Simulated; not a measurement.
# Magnetic state of MnPt from several starts

A self-consistent run ends on one state, which hangs on the start. Several orders of MnPt are therefore started and their energies compared.

Program: an electronic-structure code. Level of theory: PBEsol; plane-wave spin-polarised DFT, collinear, PAW, self-consistent single point; PAW set soft_1. Results are calculated unless marked as measured.

Most raw output is cut from this account.

## Step 1: The starting structure

Symmetry: P4/mmm, No. 123, tetragonal system. The conventional cell has a = 2.830 Å, b = 2.830 Å, c = 3.660 Å, α = 90.00°, β = 90.00°, γ = 90.00°. Mn has 8 Pt at 2.71 Å and 4 Mn at 2.83 Å nearest. Nearest to Pt lie 8 Mn at 2.71 Å and 4 Pt at 2.83 Å. Farther neighbours are not listed.

## Step 2: Order 1, typed as ferro +

A self-consistent run from these starting moments shows which magnetic state they lead to.

All moments start parallel, the simplest order.

Contents of input.yaml:

```yaml
crystal:
  lattice:
    - [2.83, 0.0, 0.0]
    - [0.0, 2.83, 0.0]
    - [0.0, 0.0, 3.66]
  atoms:
    - { symbol: Mn, position: [0.0, 0.0, 0.0], spin: 3.5 }
    - { symbol: Pt, position: [0.5, 0.5, 0.5] }
magnetization:
  spin_polarized: true
kpoints:
  mp_grid: { grid: [14, 14, 12] }
hamiltonian:
  xc: pbesol
  pseudopotentials: { kind: paw, paw: { folder: soft_1 }, xc_functional: pbe }
scf:
  occupations: { method: fermi_dirac, width: 0.1 }
  lower_state_search: "off"
checkpoint:
  write: ground.run
  compress: false
  write_wavefunctions: false
  write_every: 100000
```

Started as:

```sh
$ dft run input.yaml --threads 4 --pin off --max-ram 8192MiB --backend cpu --events-out ev --progress --plain --runs-dir out
```

The job ended after 4.3 s (4 threads of Arm Neoverse V2, shared host; peak memory 0.51 GiB; 16 s of CPU time).

Site moment by atom:

| atom | site moment (μB) |
| --- | --- |
| Mn1 | 3.69 |
| Pt2 | 0.36 |

The run ends ferromagnetic, with moments up to 3.69 μB.

## Step 3: Order 2, typed as antiferro q=(1/2,1/2,0) +−

Wavevectors q are in fractions of the reciprocal vectors of the first cell as typed.

Now an order with opposed moments, at the same cutoff and smearing.

The cell is doubled to 4 atoms to hold this order.

input.yaml, the sections that differ from step 2:

```yaml
crystal:
  lattice:
    - [5.66, 0.0, 0.0]
    - [2.83, 2.83, 0.0]
    - [0.0, 0.0, 3.66]
  atoms:
    - { symbol: Mn, position: [0.0, 0.0, 0.0], spin: 3.5 }
    - { symbol: Mn, position: [0.5, 0.0, 0.0], spin: -3.5 }
    - { symbol: Pt, position: [0.0, 0.5, 0.5] }
    - { symbol: Pt, position: [0.5, 0.5, 0.5] }
kpoints:
  mp_grid: { grid: [7, 14, 12] }
# magnetization, hamiltonian, scf, checkpoint: as in step 2
```

The job ended after 4.5 s (4 threads; peak memory 0.69 GiB).

Site moment by atom:

| atom | site moment (μB) |
| --- | --- |
| Mn1 | 3.67 |
| Mn2 | -3.67 |
| Pt3 | 0.00 |
| Pt4 | 0.00 |

The run ends antiferromagnetic, with moments up to 3.67 μB, 170 meV an atom below the first run in free energy.

## Step 4: Order 3, typed as antiferro q=(0,0,1/2) +−

The density is converged from the given moments; the state reached depends on that start.

This order needs a doubled cell of 4 atoms.

This run holds the same structure in another cell (a 5.660 → 2.830 Å, b 4.002 → 2.830 Å, c 3.660 → 7.320 Å, γ 45.0 → 90.0°).

input.yaml, the sections that differ from step 3:

```yaml
crystal:
  lattice:
    - [2.83, 0.0, 0.0]
    - [0.0, 2.83, 0.0]
    - [0.0, 0.0, 7.32]
  atoms:
    - { symbol: Mn, position: [0.0, 0.0, 0.0], spin: 3.5 }
    - { symbol: Mn, position: [0.0, 0.0, 0.5], spin: -3.5 }
    - { symbol: Pt, position: [0.5, 0.5, 0.25] }
    - { symbol: Pt, position: [0.5, 0.5, 0.75] }
kpoints:
  mp_grid: { grid: [14, 14, 6] }
# magnetization, hamiltonian, scf, checkpoint: as in step 3
```

The job ended after 4.3 s (4 threads; peak memory 0.69 GiB; 16 s of CPU time).

Site moment by atom:

| atom | site moment (μB) |
| --- | --- |
| Mn1 | 3.70 |
| Mn2 | -3.70 |
| Pt3 | 0.00 |
| Pt4 | 0.00 |

The run ends antiferromagnetic, with moments up to 3.70 μB, 32.4 meV an atom below the first run in free energy.

## Step 5: Run 4 (antiferro q=(0,1/2,0) +−)

This order needs a doubled cell of 4 atoms.

This run holds the same structure in another cell (b 2.830 → 5.660 Å, c 7.320 → 3.660 Å).

input.yaml, the sections that differ from step 4:

```yaml
crystal:
  lattice:
    - [2.83, 0.0, 0.0]
    - [0.0, 5.66, 0.0]
    - [0.0, 0.0, 3.66]
  atoms:
    - { symbol: Mn, position: [0.0, 0.0, 0.0], spin: 3.5 }
    - { symbol: Mn, position: [0.0, 0.5, 0.0], spin: -3.5 }
    - { symbol: Pt, position: [0.5, 0.25, 0.5] }
    - { symbol: Pt, position: [0.5, 0.75, 0.5] }
kpoints:
  mp_grid: { grid: [14, 7, 12] }
# magnetization, hamiltonian, scf, checkpoint: as in step 4
```

Run time: 6.7 s. Hardware: 4 threads; peak memory 0.87 GiB; 26 s of CPU time.

The run ends antiferromagnetic, with moments up to 3.65 μB, 110 meV an atom below the first run in free energy.

## Step 6: Run 5 (antiferro q=(0,1/2,1/2) +−)

The cell is doubled to 4 atoms to hold this order.

This run holds the same structure in another cell (c 3.660 → 4.626 Å, α 90.0 → 52.3°).

input.yaml, the sections that differ from step 5:

```yaml
crystal:
  lattice:
    - [2.83, 0.0, 0.0]
    - [0.0, 5.66, 0.0]
    - [0.0, 2.83, 3.66]
  atoms:
    - { symbol: Mn, position: [0.0, 0.0, 0.0], spin: 3.5 }
    - { symbol: Mn, position: [0.0, 0.5, 0.0], spin: -3.5 }
    - { symbol: Pt, position: [0.5, 0.0, 0.5] }
    - { symbol: Pt, position: [0.5, 0.5, 0.5] }
kpoints:
  mp_grid: { grid: [14, 11, 11] }
# magnetization, hamiltonian, scf, checkpoint: as in step 5
```

The job ended after 9.2 s (4 threads; peak memory 1 GiB).

The run ends antiferromagnetic, with moments up to 3.64 μB, 28.7 meV an atom below the first run in free energy.

## Step 7: The states side by side

Lowest of the starts tried; no proof of the ground state. Ranking, by row:

| typed order | final state | order kept | energy over the lowest (meV an atom) | energy (meV a magnetic atom) | largest moment (μB) | net moment (μB a cell) | atoms |
| --- | --- | --- | --- | --- | --- | --- | --- |
| antiferro q=(1/2,1/2,0) +- | antiferromagnetic | yes | 0 | 0 | 3.671 | 0 | 4 |
| antiferro q=(0,1/2,0) +- | antiferromagnetic | yes | 59.99 | 120 | 3.653 | 0 | 4 |
| antiferro q=(0,0,1/2) +- | antiferromagnetic | yes | 137.9 | 275.8 | 3.696 | 0 | 4 |
| antiferro q=(0,1/2,1/2) +- | antiferromagnetic | yes | 141.6 | 283.1 | 3.639 | 0 | 4 |
| ferro + | ferromagnetic | yes | 170.3 | 340.6 | 3.686 | 4.138 | 2 |

## Step 8: Do the couplings give these energies?

Couplings from a run on the lowest state (constrained moments), for some of the shells:

| pair | distance (Å) | mean J (meV) | range within the shell (meV) |
| --- | --- | --- | --- |
| Mn–Mn | 2.83 | -24.2 | 0 |
| Mn–Mn | 3.66 | 15.5 | 0 |
| Mn–Mn | 4.00 | 2.76 | 0 |
| Mn–Mn | 4.63 | -4.49 | 0 |
| Mn–Mn | 5.42 | -7.91 | 0 |
| Mn–Mn | 5.66 | 4.35 | 0 |
| Mn–Mn | 6.33 | 0.325 | 0 |
| Mn–Mn | 6.74 | 0.712 | 0 |

With E = −Σ J e·e over ordered pairs, summed pair by pair out to 11.21 Å, the orders cost (meV a magnetic atom):

| typed order | self-consistent | from the couplings |
| --- | --- | --- |
| antiferro q=(1/2,1/2,0) +- | 0.0 | 0.0 |
| antiferro q=(0,1/2,0) +- | 120.0 | 41.0 |
| antiferro q=(0,0,1/2) +- | 275.8 | 145.1 |
| antiferro q=(0,1/2,1/2) +- | 283.1 | 239.0 |
| ferro + | 340.6 | 274.1 |

## Step 9: Outcome

```yaml
lowest_state_found: antiferromagnetic (typed antiferro q=(1/2,1/2,0) +−)
largest_site_moment_in_that_state: 3.67 μB
net_moment_a_cell_in_that_state: 0 μB
next_state: antiferromagnetic, 120 meV a magnetic atom higher
```

In words: Of the runs that finished, the antiferromagnetic state from the start «antiferro q=(1/2,1/2,0) +−» lies lowest, with moments up to 3.67 μB, 120 meV a magnetic atom below the next, another antiferromagnetic state. The moments on Mn change by no more than 2 % between the orders, so they keep their size. The couplings rank the orders as the self-consistent runs do; the largest miss is 131 meV, on an order at 276 meV.

What this leaves open: The k meshes of the cells are not all equivalent, which blurs small differences. Only free energies at a smearing of 0.1 eV are compared; with states at the Fermi level the differences shift at zero width. Only the starts of this study were tried; further patterns, canted and longer-period orders are not in the ranking. The cell is a database entry; whether it is the phase that this substance takes at low temperature was not checked, so the results belong to this structure alone. The program's own search for lower states was off in the run that this rests on.

[Logs and program files are shortened in this print: banners, set-up blocks, solver, clock and traceback lines can be left out without a mark of their own.]

[Logs are printed without paths, hosts, clocks, repeated set-up lines and the standing remarks that a program may print on its own settings, such as how far it seeks lower states.]

[Hosts, paths, dates, database ids (printed as entryN), source tags and the programs' standing remarks are cut or masked in the printed files.]

[Where a cell is said to come from a database of computed structures, the database is the Materials Project.]
